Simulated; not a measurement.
## Collinear magnetic orders of GdS

Aim: find out whether GdS carries moments, and which collinear order costs least.

Main program and level: unnamed code; PBEsol with U = 4.8 eV on Gd f; plane-wave spin-polarised DFT, collinear, default PAW files, self-consistent single point.

In doubt: couplings from runs with rigid moments are approximate, which bears on exchange couplings and what follows from them.

**1. The structure**

The structure is cubic, space group Fm-3m (No. 225). Conventional cell: a = 5.591 Å, b = 5.591 Å, c = 5.591 Å, α = 90.00°, β = 90.00°, γ = 90.00°. Nearest to Gd lie 6 S at 2.80 Å. S has 6 Gd at 2.80 Å nearest. Farther neighbours and most contacts between anions are not listed.

Structure file:

```cif
data_structure
_symmetry_space_group_name_H-M 'P 1'
_symmetry_Int_Tables_number 1
_cell_length_a 3.9536
_cell_length_b 3.9536
_cell_length_c 3.9536
_cell_angle_alpha 60.000
_cell_angle_beta 60.000
_cell_angle_gamma 60.000
_cell_volume 43.70
loop_
_atom_site_label
_atom_site_type_symbol
_atom_site_fract_x
_atom_site_fract_y
_atom_site_fract_z
_atom_site_occupancy
Gd1 Gd 0.00000 0.00000 0.00000 1
S2 S 0.50000 0.50000 0.50000 1
```

**2. Run 1 (ferro +)**

The density is converged from the given moments; the state reached depends on that start.

All moments start parallel, the simplest order.

input.yaml reads:

```yaml
crystal:
  lattice:
    - [0.0, 2.7955983963, 2.7955983963]
    - [2.7955983963, 0.0, 2.7955983963]
    - [2.7955983963, 2.7955983963, 0.0]
  atoms:
    - { symbol: Gd, position: [0.0, 0.0, 0.0], spin: 7.0 }
    - { symbol: S, position: [0.5, 0.5, 0.5] }
magnetization:
  spin_polarized: true
kpoints:
  mp_grid: { grid: [8, 8, 8] }
hamiltonian:
  xc: pbesol
  hubbard: { sites: [{ species: Gd, l: f, u_eff: 4.8 }] }
scf:
  occupations: { method: fermi_dirac, width: 0.02 }
  lower_state_search: "off"
checkpoint:
  write: ground.run
  compress: false
  write_wavefunctions: false
  write_every: 100000
```

On the command line:

```sh
$ dft run input.yaml --threads 2 --pin off --max-ram 5120MiB --backend cpu --events-out ev --progress --plain --runs-dir out
```

Numbers of over 12 decimals in the logs are rounded to 6 here.

Log:

```text
Gd: projections on atomic orbitals take those of the free atom [Kr 4d10] 4f7 5s2 5p6 5d1 6s2, of charge +0.00 (hamiltonian.pseudopotentials.projection_atoms); the dataset's partial waves leave at most 2.5e-4 of an orbital's norm unspanned inside its sphere
S: projections on atomic orbitals take those of the free atom [Ne] 3s2 3p4, of charge +0.00 (hamiltonian.pseudopotentials.projection_atoms); the dataset's partial waves leave at most 1.6e-7 of an orbital's norm unspanned inside its sphere
Engine: dft, aarch64-unknown-linux-gnu
Pseudopotentials: kind: paw
Pseudopotential: Gd, paw, valence charge 18, recommended cutoff 420 eV (normal), Gd.paw
Pseudopotential: S, paw, valence charge 6, recommended cutoff 420 eV (normal), S.paw
Functional definition: PBEsol
  exchange = pbesol_x
  correlation = pbesol_c
Crystal: 2 atoms, lattice volume = 43.697 Å³
Basis set: ecut = 420 eV, 869 PW (Γ)
Bands: 20, of which v1, the nominal top of the filled ones, is band 12 counted from 1 (11 counted from 0)
Symmetry: 48 space group operations
Space group: Fm-3m (ITA 225), of the structure as read, at distance tolerance 3.5e-5 Å
Magnetic group: BNS 225.116 (UNI 1618), of the structure as read, at distance tolerance 3.5e-5 Å
k-points: 29 of 512
Non-local potential: Gd, projectors of the file, l = 0: 3, l = 1: 2, l = 2: 2, l = 3: 3
Non-local potential: S, projectors of the file, l = 0: 2, l = 1: 2, l = 2: 2
PAW form: soft (Blöchl's): semilocal exchange-correlation on the pseudo side does not see the compensation charge
PAW frozen core: Gd, regenerated for the run's functional, and the local potential with it (the file was generated under x = pbe(κ = 0.804, μ = 0.219515), c = pbe(β = 0.066725))
PAW frozen core: S, regenerated for the run's functional, and the local potential with it (the file was generated under x = pbe(κ = 0.804, μ = 0.219515), c = pbe(β = 0.066725))
PAW one-centre angular grid: Gd, 590 points (default); XC on 64 Gauss nodes
PAW one-centre angular grid: S, 110 points (default); XC on 64 Gauss nodes
Initial density: superposition of atomic densities (chi_scale 0.1, normalization cell, long waves kept (reshape's long-wave potential 0.00 eV rms))
Starting moments: Σ|m| = 7 μB on 1 of 2 sites
Initial wavefunctions: pseudopotential atomic-orbital guess
Functional: x = pbesol(κ = 0.804, μ = 0.123457), c = pbesol(β = 0.046)
iter 1 solved again at ethr=1.47e-3 eV; its pass at ethr=3.10e-3 eV (dr2=3.53e-1 eV) is discarded
SCF iter   1: F=—  HF=-10113.907430 eV  |F-HF|=—  |Δ(HF+E_count)|=         —  Δρ=2.49e-1 (↑2.15e-1 ↓2.49e-1)  dr2=3.59e-1  dr2_m=2.15e1  M=7.491 μB ∫|m|=7.631 μB  β_m=1.00  ethr=1.47e-3  ⟨swp⟩=1.1  Hψ=14682  notcnv=0
automatic band count: the SCF goes on with 24 bands, as 20 were too few: the levels above may hold too much charge
preconditioner: auto → Kerker (q_TF=auto, 2.469 Å⁻¹)  [metal: Δε(μ)=0.039 eV  Ē_g=14.989 eV  σ=0.020 eV  W_gap=0.39  n_scr=14 (ndim 8)  ℏωp=26.3 eV  f_vac=0.000  D(μ)=1.54/eV (n_scr^D=14)]
spin=Collinear: Kerker preconditioning applied to the charge; magnetization (m = ρ↑ − ρ↓) channel mixes plain (no charge-response kernel on spin).
SCF iter   2: F=—  HF=-10110.462955 eV  |F-HF|=—  |Δ(HF+E_count)|=    3.44e0  Δρ=2.60e-2 (↑1.18e-2 ↓2.60e-2)  dr2=1.69e-1  dr2_m=8.58e-2  M=7.196 μB ∫|m|=7.340 μB  β_m=0.30  ethr=1.47e-3  ⟨swp⟩=2.8  Hψ=3492  notcnv=0
SCF iter   3: F=—  HF=-10114.001535 eV  |F-HF|=—  |Δ(HF+E_count)|=    3.54e0  Δρ=1.64e-2 (↑1.04e-2 ↓1.64e-2)  dr2=1.23e-2  dr2_m=6.93e-2  M=7.236 μB ∫|m|=7.350 μB  β_m=1.00  ethr=7.04e-4  ⟨swp⟩=2.4  Hψ=2990  notcnv=0  defer=111
SCF iter   4: F=—  HF=-10115.324446 eV  |F-HF|=—  |Δ(HF+E_count)|=    1.32e0  Δρ=2.28e-3 (↑2.28e-3 ↓1.58e-3)  dr2=4.93e-3  dr2_m=6.38e-4  M=7.150 μB ∫|m|=7.251 μB  β_m=0.30  ethr=5.13e-5  ⟨swp⟩=2.8  Hψ=2966  notcnv=0  defer=138
SCF iter   5: F=—  HF=-10116.153288 eV  |F-HF|=—  |Δ(HF+E_count)|=   8.29e-1  Δρ=2.99e-3 (↑2.99e-3 ↓1.31e-3)  dr2=4.03e-3  dr2_m=7.65e-4  M=7.167 μB ∫|m|=7.259 μB  β_m=0.30  ethr=2.06e-5  ⟨swp⟩=3.1  Hψ=3081  notcnv=0  defer=139
SCF iter   6: F=—  HF=-10116.560068 eV  |F-HF|=—  |Δ(HF+E_count)|=   4.07e-1  Δρ=1.38e-3 (↑1.38e-3 ↓1.26e-3)  dr2=5.62e-4  dr2_m=5.41e-4  M=7.159 μB ∫|m|=7.247 μB  β_m=0.30  ethr=1.68e-5  ⟨swp⟩=2.0  Hψ=2644  notcnv=0  defer=139
Mixer restart at iter 6: flushing history
spin-set hold released at iteration 6 (site moments contracting): the magnetisation degrees of freedom join the quasi-Newton model from the next iteration; the mixer history was flushed
SCF iter   7: F=—  HF=-10116.756087 eV  |F-HF|=—  |Δ(HF+E_count)|=   1.96e-1  Δρ=1.34e-3 (↑1.18e-3 ↓1.34e-3)  dr2=3.47e-4  dr2_m=5.25e-4  M=7.157 μB ∫|m|=7.243 μB  β_m=0.65  ethr=2.34e-6  ⟨swp⟩=2.5  Hψ=2858  notcnv=0  defer=139
SCF iter   8: F=—  HF=-10116.951287 eV  |F-HF|=—  |Δ(HF+E_count)|=   1.95e-1  Δρ=1.02e-3 (↑1.02e-3 ↓3.79e-4)  dr2=2.40e-4  dr2_m=1.83e-4  M=7.155 μB ∫|m|=7.231 μB  β_m=0.67  ethr=1.45e-6  ⟨swp⟩=3.2  Hψ=3204  notcnv=0  defer=139
SCF iter   9: F=—  HF=-10116.951239 eV  |F-HF|=—  |Δ(HF+E_count)|=   4.78e-5  Δρ=2.76e-4 (↑1.43e-4 ↓2.76e-4)  dr2=6.51e-6  dr2_m=1.65e-5  M=7.154 μB ∫|m|=7.229 μB  β_m=0.68  ethr=1.00e-6  ⟨swp⟩=2.3  Hψ=2386  notcnv=0  defer=139
SCF iter  10: F=—  HF=-10116.951233 eV  |F-HF|=—  |Δ(HF+E_count)|=   6.32e-6  Δρ=1.50e-4 (↑1.50e-4 ↓8.11e-5)  dr2=8.26e-6  dr2_m=4.29e-6  M=7.154 μB ∫|m|=7.229 μB  β_m=0.73  ethr=2.71e-8  ⟨swp⟩=2.3  Hψ=2328  notcnv=0  defer=139
SCF iter  11: F=—  HF=-10116.951233 eV  |F-HF|=—  |Δ(HF+E_count)|=   4.08e-7  Δρ=5.76e-5 (↑5.76e-5 ↓3.50e-5)  dr2=1.40e-6  dr2_m=6.92e-7  M=7.154 μB ∫|m|=7.229 μB  β_m=0.87  ethr=2.71e-8  ⟨swp⟩=2.5  Hψ=1731  notcnv=0  defer=139
SCF iter  12: F=-10116.951233 eV  HF=-10116.951233 eV  |F-HF|=2.58e-8  |Δ(HF+E_count)|=   5.61e-8  Δρ=1.06e-5 (↑1.06e-5 ↓8.55e-6)  dr2=4.64e-8  dr2_m=3.03e-8  M=7.154 μB ∫|m|=7.228 μB  ethr=4.17e-10  ⟨swp⟩=1.6  Hψ=3704  notcnv=0
SCF 1 converged in 12 iterations: F = -10116.951233 eV  dr2 = 4.64e-8
  greatest PAW one-centre occupation: 0.998 electrons in one spin orbital (limit 2), on the Gd atom at site 0 (counted from 0), in its partial waves of l = 0
SCF converged after 12 iterations
Magnetization: 7.1538 μB (15.5769 up, 8.4231 down)
Absolute magnetization: 7.2282 μB (∫|ρ↑−ρ↓|, with the PAW one-centre terms)
Spin contamination: 0.0092 ħ² per cell (⟨S²⟩ above its minimum at these occupations)
Per-site moments (μB) at R_I (Å): [(7.020432, 1.153184), (-0.034672, 1.153184)]
Free energy (F): -10116.951233 eV
Harris-Foulkes:  -10116.951233 eV  (|F-HF|=2.58e-8)
Internal energy: -10116.949024 eV  (E = F + TS)
E sigma→0 (E₀):  -10116.950129 eV
Entropy (-TS):   -0.002209 eV (-1.104 meV/atom)
Fermi energy:    13.712820 eV
--- Per-component energies (eV) ---
  E_band       = -9.772014
  E_kinetic    = 514.535325
  E_local      = -2148.657360  (includes V_loc(G=0)·N_el)
  E_nonlocal   = 316.784281
  E_hartree    = 887.957150
  E_xc         = -330.508681
  E_vxc        = -343.428849  (∫ρ·V_xc dr)
  E_hubbard    = 0.119607  (on-site DFT+U / exact-exchange correction)
  E_vhub       = -16.659319  (the Hubbard potential's part of the band-sum identity)
  E_paw        = -6929.373966  (= ΣΔE_a)
  E_vpaw       = -108.271288  (= ΣTr[D̂ρ^β])
  E_aug_tail   = 0.000002  (compensation charges beyond the density's cutoff)
  E_ewald      = -2428.528503
  E_core_change = 0.723120  (= ΣΔE_core)
  E_smearing   = -0.002209  (= −TS)
  E_closure    = 0.000000  (closes the sum)
  Σ components = -10116.951233   (vs F -10116.951233, Δ=0.00e0)
Occupation matrices written to <dir>
```

Elapsed: 3.3 s, on 2 threads of Arm Neoverse V1, shared host; peak memory 0.34 GiB; 6.1 s of CPU time.

Reading the cycles: dr2 is the Hartree energy of the density residual (eV), the measure of convergence; HF is the Harris–Foulkes estimate of the energy, which meets the free energy F at convergence.

Site moment by atom:

| atom | site moment (μB) |
| --- | --- |
| Gd1 | 7.02 |
| S2 | -0.03 |

The run ends ferromagnetic, with moments up to 7.02 μB.

**3. Start 2: antiferro q=(0,1/2,1/2) +−**

Wavevectors q are in fractions of the reciprocal vectors of the first cell as typed.

Opposed moments come next; the k mesh has the same density, so that energies compare.

This order needs a doubled cell of 4 atoms.

input.yaml, the sections that differ from step 2:

```yaml
crystal:
  lattice:
    - [0.0, 2.7955983963, 2.7955983963]
    - [5.5911967926, 0.0, 5.5911967926]
    - [5.5911967926, 2.7955983963, 2.7955983963]
  atoms:
    - { symbol: Gd, position: [0.0, 0.0, 0.0], spin: 7.0 }
    - { symbol: Gd, position: [0.0, 0.5, 0.0], spin: -7.0 }
    - { symbol: S, position: [0.5, 0.0, 0.5] }
    - { symbol: S, position: [0.5, 0.5, 0.5] }
kpoints:
  mp_grid: { grid: [8, 4, 8] }
# magnetization, hamiltonian, scf, checkpoint: as in step 2
```

Log:

```text
[...]
Crystal: 4 atoms, lattice volume = 87.395 Å³
Basis set: ecut = 420 eV, 1715 PW (Γ)
Bands: 38, of which v1, the nominal top of the filled ones, is band 24 counted from 1 (23 counted from 0)
Symmetry: 16 space group operations
[...]
k-points: 39 of 256
[...]
Starting moments: Σ|m| = 14 μB on 2 of 4 sites
Starting magnetic order: antiferromagnet; a translation exchanges its spin sublattices: spin-degenerate at every k-point
[...]
SCF iter  11: F=-20233.916760 eV  HF=-20233.916760 eV  |F-HF|=2.63e-9  |Δ(HF+E_count)|=   7.76e-7  Δρ=6.64e-6 (↑6.64e-6 ↓6.64e-6)  dr2=7.32e-8  dr2_m=8.26e-9  M=0.000 μB ∫|m|=14.383 μB  ethr=2.08e-10  ⟨swp⟩=8.8  Hψ=7605  notcnv=0
SCF 1 converged in 11 iterations: F = -20233.916760 eV  dr2 = 7.32e-8
[...]
SCF converged after 11 iterations
Magnetization: 0.0000 μB (24.0000 up, 24.0000 down)
Absolute magnetization: 14.3825 μB (∫|ρ↑−ρ↓|, with the PAW one-centre terms)
[...]
Per-site moments (μB) at R_I (Å): [(7.018225, 1.153184), (-7.018225, 1.153184), (0.011406, 1.153184), (-0.011406, 1.153184)]
Free energy (F): -20233.916760 eV
[...]
Internal energy: -20233.913947 eV  (E = F + TS)
E sigma→0 (E₀):  -20233.915353 eV
Entropy (-TS):   -0.002813 eV (-0.703 meV/atom)
Fermi energy:    13.705397 eV
[...]
Occupation matrices written to <dir>
```

The job ended after 6.2 s (2 threads; peak memory 0.55 GiB).

Site moment by atom:

| atom | site moment (μB) |
| --- | --- |
| Gd1 | 7.02 |
| Gd2 | -7.02 |
| S3 | 0.01 |
| S4 | -0.01 |

The run ends antiferromagnetic, with moments up to 7.02 μB, 3.57 meV an atom below the first run in free energy.

**4. Start 3: antiferro q=(0,0,1/2) +−**

The density is converged from the given moments; the state reached depends on that start.

The cell is doubled to 4 atoms to hold this order.

This run holds the same structure in another cell (b 7.907 → 3.954 Å, c 6.848 → 7.907 Å, α 30.0 → 60.0°, β 54.7 → 60.0°).

input.yaml, the sections that differ from step 3:

```yaml
crystal:
  lattice:
    - [0.0, 2.7955983963, 2.7955983963]
    - [2.7955983963, 0.0, 2.7955983963]
    - [5.5911967926, 5.5911967926, 0.0]
  atoms:
    - { symbol: Gd, position: [0.0, 0.0, 0.0], spin: 7.0 }
    - { symbol: Gd, position: [0.0, 0.0, 0.5], spin: -7.0 }
    - { symbol: S, position: [0.5, 0.5, 0.25] }
    - { symbol: S, position: [0.5, 0.5, 0.75] }
kpoints:
  mp_grid: { grid: [8, 8, 4] }
# magnetization, hamiltonian, scf, checkpoint: as in step 3
```

Log:

```text
[...]
Crystal: 4 atoms, lattice volume = 87.395 Å³
Basis set: ecut = 420 eV, 1731 PW (Γ)
Bands: 38, of which v1, the nominal top of the filled ones, is band 24 counted from 1 (23 counted from 0)
Symmetry: 12 space group operations
[...]
k-points: 35 of 256
[...]
Starting moments: Σ|m| = 14 μB on 2 of 4 sites
[...]
Per-site moments (μB) at R_I (Å): [(7.053040, 1.153184), (-7.053040, 1.153184), (-4.0878143756095755e-16, 1.153184), (4.696963574234104e-16, 1.153184)]
Free energy (F): -20233.955838 eV
[...]
Internal energy: -20233.953526 eV  (E = F + TS)
E sigma→0 (E₀):  -20233.954682 eV
Entropy (-TS):   -0.002312 eV (-0.578 meV/atom)
Fermi energy:    13.699302 eV
[...]
Occupation matrices written to <dir>
[key lines of the parts left out:]
SCF converged after 18 iterations
Magnetization: 0.0000 μB (24.0000 up, 24.0000 down)
```

The job ended after 8.3 s (2 threads; peak memory 0.51 GiB).

Site moment by atom:

| atom | site moment (μB) |
| --- | --- |
| Gd1 | 7.05 |
| Gd2 | -7.05 |
| S3 | 0.00 |
| S4 | 0.00 |

The run ends antiferromagnetic, with moments up to 7.05 μB, 13.3 meV an atom below the first run in free energy.

**5. Energies of the orders**

Lowest of the starts tried; no proof of the ground state. Ranking, by row:

| typed order | final state | order kept | energy over the lowest (meV an atom) | energy (meV a magnetic atom) | largest moment (μB) | net moment (μB a cell) | atoms |
| --- | --- | --- | --- | --- | --- | --- | --- |
| antiferro q=(0,0,1/2) +- | antiferromagnetic | yes | 0 | 0 | 7.053 | 0 | 4 |
| antiferro q=(0,1/2,1/2) +- | antiferromagnetic | yes | 9.769 | 19.54 | 7.018 | 0 | 4 |
| ferro + | ferromagnetic | yes | 13.34 | 26.69 | 7.02 | 7.154 | 2 |

**6. Check by the couplings**

Couplings from a run on the lowest state (rigid moments), the nearest shells, then any above a tenth of the largest J:

| pair | distance (Å) | mean J (meV) | range within the shell (meV) |
| --- | --- | --- | --- |
| Gd–Gd | 3.95 | -0.844 | 0.055 |
| Gd–Gd | 5.59 | -1.55 | 0 |
| Gd–Gd | 6.85 | 0.338 | 0.16 |
| Gd–Gd | 7.91 | 0.0407 | 0.044 |
| Gd–Gd | 8.84 | 0.188 | 0.0071 |
| Gd–Gd | 9.68 | -0.0180 | 0.062 |
| Gd–Gd | 10.46 | -0.0427 | 0.076 |

With E = −Σ J e·e over ordered pairs, summed pair by pair out to 11.18 Å, the orders cost (meV a magnetic atom):

| typed order | self-consistent | from the couplings |
| --- | --- | --- |
| antiferro q=(0,0,1/2) +- | 0.0 | 0.0 |
| antiferro q=(0,1/2,1/2) +- | 19.5 | 19.1 |
| ferro + | 26.7 | 18.5 |

**7. Summary of results**

```
lowest state found                : antiferromagnetic (typed antiferro q=(0,0,1/2) +−)
largest site moment in that state : 7.05 μB
net moment a cell in that state   : 0 μB
next state                        : antiferromagnetic, 19.5 meV a magnetic atom higher
```

Of the runs that finished, the antiferromagnetic state from the start «antiferro q=(0,0,1/2) +−» lies lowest, with moments up to 7.05 μB, 20 meV a magnetic atom below the next, another antiferromagnetic state. The moments on Gd change by no more than 1 % between the orders, so they keep their size. A coupling run on the lowest state with moments reads a negative rotation (-0.38 meV a cell at q = (0.00, -0.50, 0.00) of its cell, a point of a coarse mesh), so another order, collinear or not, may lie lower; for orders in the ranking the self-consistent energies outweigh this reading. The couplings rank the orders otherwise than the self-consistent runs; why was not tested.

**Limits.** Only free energies at a smearing of 0.02 eV are compared; with states at the Fermi level the differences shift at zero width. Only 3 distinct end states were reached, which is no proof of the ground state: further patterns and wavevectors are not in the ranking. The cell is a computed entry of a database, at its computed volume; whether it is the phase that this substance takes at low temperature was not checked, so the results belong to this structure alone. The program's own search for lower states was off in the run that this rests on. The 4f shell is half filled, so it carries no orbital moment to first order.

[Logs and program files are shortened in this print: banners, set-up blocks, solver, clock and traceback lines can be left out without a mark of their own.]

[Logs are printed without paths, hosts, clocks, repeated set-up lines and the standing remarks that a program may print on its own settings, such as how far it seeks lower states.]

[Hosts, paths, dates, database ids (printed as entryN), source tags and the programs' standing remarks are cut or masked in the printed files.]

[Where a cell is said to come from a database of computed structures, the database is the Materials Project.]
